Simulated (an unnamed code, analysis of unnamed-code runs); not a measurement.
# SrAl2S4 (Cccm), nudged elastic band: V_S hop (3.4 Å) (q = +2), part 2 of 2

How high is the barrier when S changes place in SrAl2S4 (Cccm)? The case: V_S hop (3.4 Å), charge +2, in a cell of 56 host atoms with 1 S taken out.

unnamed code; plane-wave PAW DFT, PBEsol; nudged elastic band between two relaxed defect structures at fixed charge in a uniform background.

So far, barrier forward (eV): step 4 (nudged elastic band, charge +2, PBEsol) 1.68; step 6 (barrier from single points, PBEsol, denser k-mesh) 1.67.

## Step 9: Single point at the end point, HSE06

The same for the end of the band.

This step: plane-wave PAW DFT, HSE06; single point of a defect supercell on a structure of the PBEsol path.

Input file qp2.end.hse06/input.yaml:

```yaml
crystal:
  lattice:
    - [0.0, 10.36681709, 10.41477452]
    - [5.91708563, 0.0, 10.41477452]
    - [5.91708563, 10.36681709, 0.0]
  atoms:
    - { symbol: Sr, position: [0.37573026, 0.87076441, 0.12885883] }
    - { symbol: Sr, position: [0.36007671, 0.8871827, 0.63288627] }
[... 1 atom line left out ...]
    - { symbol: Sr, position: [0.88775543, 0.35947626, 0.61963782] }
[... 1 atom line left out ...]
    - { symbol: Sr, position: [0.11456616, 0.62382353, 0.86789035] }
[... 5 atom lines left out ...]
    - { symbol: Al, position: [0.60820514, 0.28496586, 0.62883277] }
[... 1 atom line left out ...]
    - { symbol: Al, position: [0.28596096, 0.60696709, 0.97771333] }
[... 10 atom lines left out ...]
    - { symbol: S, position: [0.31606666, 0.67223944, 0.10097093] }
    - { symbol: S, position: [0.32419741, 0.67336754, 0.59428538] }
[... 1 atom line left out ...]
    - { symbol: S, position: [0.81588942, 0.1678401, 0.59759433] }
[... 1 atom line left out ...]
    - { symbol: S, position: [0.16881597, 0.81471708, 0.91856916] }
    - { symbol: S, position: [0.67328023, 0.31547036, 0.41030976] }
    - { symbol: S, position: [0.67417256, 0.32357705, 0.90786266] }
[... 15 atom lines left out ...]
    - { symbol: S, position: [0.40195495, 0.40077552, 0.84836349] }
[... 6 atom lines left out ...]
    - { symbol: S, position: [0.91623566, 0.91581819, 0.83447432] }
total_charge: 2
basis:
  ecutwfc: 420
  xc_grid: 2
hamiltonian:
  xc: hse06
kpoints:
  mp_grid: { grid: [1, 1, 1], shift: [0.25, 0.25, 0.25] }
scf:
  occupations: { method: fixed }
  max_iter: 120
output:
  forces: true
  eigenvalues: true
checkpoint:
  write: "../qp2.end.hse06.run"
  compress: false
  write_wavefunctions: false
  write_every: 100000
```

On the command line:

```console
$ dft run input.yaml --threads 4 --pin off --max-ram 7536MiB --backend cpu --events-out ev --progress --plain --runs-dir out
```

Wall time 92 s (4 threads of Arm Neoverse V1, shared host); peak memory 2.1 GiB.

The run was cut off at its time limit.

The program's message: “Error: SIGTERM received: cancelled by the caller after 2 completed SCF iterations”

## Step 10: Single point at the top of the path, PBEsol

A single point at the top of the band gives the levels near the gap and the populations there.

This step: plane-wave PAW DFT, PBEsol; single point of a defect supercell on a structure of the PBEsol path.

Input file qp2.top.probe/input.yaml:

```yaml
crystal:
  lattice:
    - [0.0, 10.36681709, 10.41477452]
    - [5.91708563, 0.0, 10.41477452]
    - [5.91708563, 10.36681709, 0.0]
  atoms:
    - { symbol: Sr, position: [0.37693313, 0.87491591, 0.12896807] }
    - { symbol: Sr, position: [0.36320723, 0.88407338, 0.62642596] }
[... 1 atom line left out ...]
    - { symbol: Sr, position: [0.88945639, 0.3669603, 0.62384809] }
[... 1 atom line left out ...]
    - { symbol: Sr, position: [0.1120794, 0.63286693, 0.87766662] }
[... 5 atom lines left out ...]
    - { symbol: Al, position: [0.66851054, 0.32733513, 0.58801091] }
[... 1 atom line left out ...]
    - { symbol: Al, position: [0.34470337, 0.6503929, 0.9194702] }
[... 10 atom lines left out ...]
    - { symbol: S, position: [0.31860051, 0.67707922, 0.10860232] }
    - { symbol: S, position: [0.30622353, 0.6898429, 0.59218417] }
[... 1 atom line left out ...]
    - { symbol: S, position: [0.84764443, 0.148956, 0.58992431] }
[... 1 atom line left out ...]
    - { symbol: S, position: [0.15571877, 0.83971005, 0.92781269] }
    - { symbol: S, position: [0.7023255, 0.2943815, 0.39307687] }
    - { symbol: S, position: [0.66846872, 0.32785902, 0.90771235] }
[... 15 atom lines left out ...]
    - { symbol: S, position: [0.46642994, 0.52971494, 0.71533985] }
[... 6 atom lines left out ...]
    - { symbol: S, position: [0.91180061, 0.91948717, 0.83492025] }
total_charge: 2
basis:
  ecutwfc: 420
  xc_grid: 2
hamiltonian:
  xc: pbesol
kpoints:
  mp_grid: { grid: [1, 1, 1], shift: [0.25, 0.25, 0.25] }
scf:
  occupations: { method: fixed }
  max_iter: 120
output:
  forces: true
  eigenvalues: true
  eigenstates: { localisation: true }
  populations: true
  write_density: true
  write_potential: true
  volumetric_format: npy
  elf: true
checkpoint:
  write: "../qp2.top.probe.run"
  compress: false
  write_wavefunctions: false
  write_every: 100000
```

Elapsed: 24 s, on 4 threads; peak memory 1.8 GiB; 94 s of CPU time.

This step gave:

```
free energy : -63851.4008 eV
```

From eigenstates.tsv, first k-point; energies on the run's zero. The participation number counts the atoms that a state is spread over, of 55; bands count from 0.

| spin | band | energy (eV) | occupation | participation | largest share on | share |
| --- | --- | --- | --- | --- | --- | --- |
| both | 150 | 3.932 | 2.00 | 25.3 | S27 | 0.09 |
| both | 151 | 3.946 | 2.00 | 32.4 | S47 | 0.06 |
| both | 152 | 4.084 | 2.00 | 30.8 | S29 | 0.06 |
| both | 153 | 4.243 | 2.00 | 28.1 | S26 | 0.07 |
| both | 154 | 4.280 | 2.00 | 22.0 | S26 | 0.13 |
| both | 155 | 4.300 | 2.00 | 20.1 | S26 | 0.13 |
| both | 156 | 7.344 | 0.00 | 8.3 | Al12 | 0.26 |
| both | 157 | 7.663 | 0.00 | 15.4 | Al12 | 0.14 |
| both | 158 | 7.913 | 0.00 | 17.2 | Al14 | 0.17 |
| both | 159 | 8.005 | 0.00 | 13.5 | Al14 | 0.17 |
| both | 160 | 8.377 | 0.00 | 41.4 | Al15 | 0.06 |

Under PBEsol at one point at (¼, ¼, ¼), the highest filled state is spread over 20 of 55 atoms, and the lowest empty one, 3.04 eV above it, is spread over 8 of 55 atoms.

Valence electrons by atom (Löwdin), nearest atoms first, with the excess over far atoms of the same element, which can also hold differences between inequivalent host sites (the log counts sites from 0):

| atom | distance from the centre (Å) | electrons | excess |
| --- | --- | --- | --- |
| S48 | 0.71 | 6.358 | -0.197 |
| Al14 | 1.90 | 2.390 | -0.054 |
| Al12 | 1.98 | 2.406 | -0.039 |
| S32 | 3.38 | 6.575 | 0.020 |
| S30 | 3.52 | 6.484 | -0.072 |
| S28 | 3.60 | 6.432 | -0.124 |
| S26 | 3.65 | 6.573 | 0.017 |
| S25 | 3.66 | 6.467 | -0.089 |

ELF in the ac plane at fractional y = 0.501, through the centre, with atoms of S within 0.45 Å of it. It is the smooth field of the valence electrons, not physical close to the nuclei.

Values, 13 rows by 16 columns, each cell a mean:
```
0.11 0.18 0.06 0.09 0.05 0.08 0.17 0.09 0.09 0.22 0.07 0.05 0.35 0.57 0.29 0.13
0.06 0.09 0.11 0.17 0.02 0.27 0.58 0.39 0.08 0.22 0.22 0.04 0.54 0.84 0.79 0.28
0.26 0.28 0.10 0.19 0.06 0.35 0.81 0.78 0.46 0.08 0.09 0.02 0.19 0.70 0.80 0.49
0.43 0.76 0.67 0.18 0.01 0.11 0.73 0.54 0.66 0.42 0.04 0.03 0.11 0.11 0.35 0.31
0.27 0.80 0.85 0.63 0.06 0.08 0.18 0.66 0.77 0.72 0.18 0.01 0.16 0.12 0.08 0.06
0.09 0.34 0.68 0.53 0.07 0.06 0.15 0.09 0.35 0.46 0.16 0.03 0.05 0.07 0.20 0.14
0.12 0.14 0.10 0.11 0.18 0.29 0.14 0.07 0.02 0.05 0.03 0.12 0.46 0.33 0.17 0.16
0.07 0.13 0.16 0.13 0.52 0.80 0.67 0.19 0.03 0.05 0.05 0.13 0.70 0.81 0.58 0.15
0.12 0.08 0.13 0.38 0.28 0.82 0.84 0.49 0.17 0.10 0.03 0.03 0.48 0.84 0.84 0.44
0.38 0.57 0.33 0.10 0.05 0.38 0.65 0.44 0.39 0.61 0.35 0.03 0.06 0.39 0.63 0.43
0.41 0.82 0.83 0.47 0.03 0.06 0.13 0.22 0.47 0.82 0.82 0.27 0.18 0.07 0.10 0.14
0.15 0.64 0.83 0.75 0.17 0.12 0.18 0.06 0.24 0.76 0.84 0.60 0.10 0.11 0.19 0.09
0.10 0.16 0.45 0.60 0.21 0.07 0.19 0.08 0.08 0.21 0.45 0.31 0.07 0.07 0.22 0.19
```
Columns run along a (14.7 Å), rows up along c (11.9 Å). Atoms in or near the plane, at fractional coordinates: S at (0.47, 0.72).

Electrostatic potential energy in the ac plane at fractional y = 0.501, through the centre, with atoms of S within 0.45 Å of it. With pseudopotentials it is smooth inside the atoms' cores, unlike the true potential.

Ten even steps from '0' (-10 eV) to '9' (10 eV), each cell a mean:
```
99988888899999888899999999999999988888999
99988777788999887788999999999999876778889
99998765667899988778899999999999863246678
89998765556789988778899999999999984014567
78999886656788987434789999998889998644666
77888998777788986000158999988877889987777
77654689988888998300004899988776678999988
77630047999999999720000589998776556889998
87752004899999999985101478998876655788999
98877534799999999999866788999988766678999
99988888899999999999999889999998887788899
99988888999999999999999999999999988888899
99888778899999999999999999999999888888999
99987666788876677788999999999999765678889
99988654467873125667899999999999840036778
89998764346775101556789999999999973003567
78999986556788643566788999999889998534666
77888998777789987777778889998878899987777
77654689988889999987777656788776678999987
76630037999999999998666510268875567899998
87751002799999999998765541026876556789999
98876412689999999999877665346888766778999
99988877789999999999998888888899887788899
99998888999999999999999999999999998888899
```
Columns run along a (14.7 Å; values clipped at the 3rd and 97th percentile), rows up along c (11.9 Å). Atoms in or near the plane, at fractional coordinates: S at (0.47, 0.72).

Valence density in the ac plane at fractional y = 0.501, through the centre, with atoms of S within 0.45 Å of it. It is the smooth field of the valence electrons, not physical close to the nuclei.

Ten even steps from '0' (0.0 e/Å³) to '9' (1.1 e/Å³), each cell a mean:
```
00000000000000000000000000000000111100000
00000000000000000000000000000000123321000
00000111000000000000000000000000135653100
00000001110000011221000000000000125786311
11000000000000013554210000000000002455421
11221100000000013798741000000000000122221
12355320000000002597784100000000000000111
11368752100000000268898410000000110000000
00247875200000000013687420000000011100000
00013554210000000000123210000000001110000
00001122110000000000000000000000000011100
00000000000000000000000000000000000000000
00000000000111100000000000000000111100000
00001111000123321100000000000001234321000
00000122210135764210000000000000247763100
00000012221124787521000000000000135886310
10000000111001356532110000000000012455421
11221100000000122322112211000000000122221
12345321000000000111123444210000000000111
12368852100000000000113577631001110000000
01247985210000000000011368863100111000000
00013565310000000000000124553210011111000
00001122210000000000000001222100000011100
00000001100000000000000000000000000000110
```
Columns run along a (14.7 Å), rows up along c (11.9 Å). Atoms in or near the plane, at fractional coordinates: S at (0.47, 0.72).

The distance between the highest filled and the lowest empty level goes from 3.35 eV at the start to 3.04 eV at the top.

## Step 11: Results

- barrier forward: 1.68 eV
- barrier backward: 1.68 eV
- end less start: 0.00 eV
- hop length: 4.03 Å
- band iterations, as the log counts them: 9
- barrier from single points, PBEsol, denser k-mesh: 1.67 eV

In words: The top of the band lies 1.68 eV above the start and 1.68 eV above the end, which are alike in energy and neighbours. With an assumed prefactor of 1e13 per second it gives one hop a second along this one path at about 650 K; whether such hops link up through the crystal wasn't checked. At the top S48 stands 2.10 Å from its nearest Al, 0.10 Å closer than at the start. The order of the top as a saddle was not checked for all atoms, so a bent path could be lower. No image-charge correction is applied; it largely cancels along a path if the charge stays localised alike. What this leaves open: one k-point off the zone centre stands for the whole zone.

[Logs are printed without paths, hosts, clocks, repeated set-up lines and the standing remarks that a program may print on its own settings, such as how far it seeks lower states.]

[Hosts, paths, dates, database ids (printed as entryN), source tags and the programs' standing remarks are cut or masked in the printed files.]
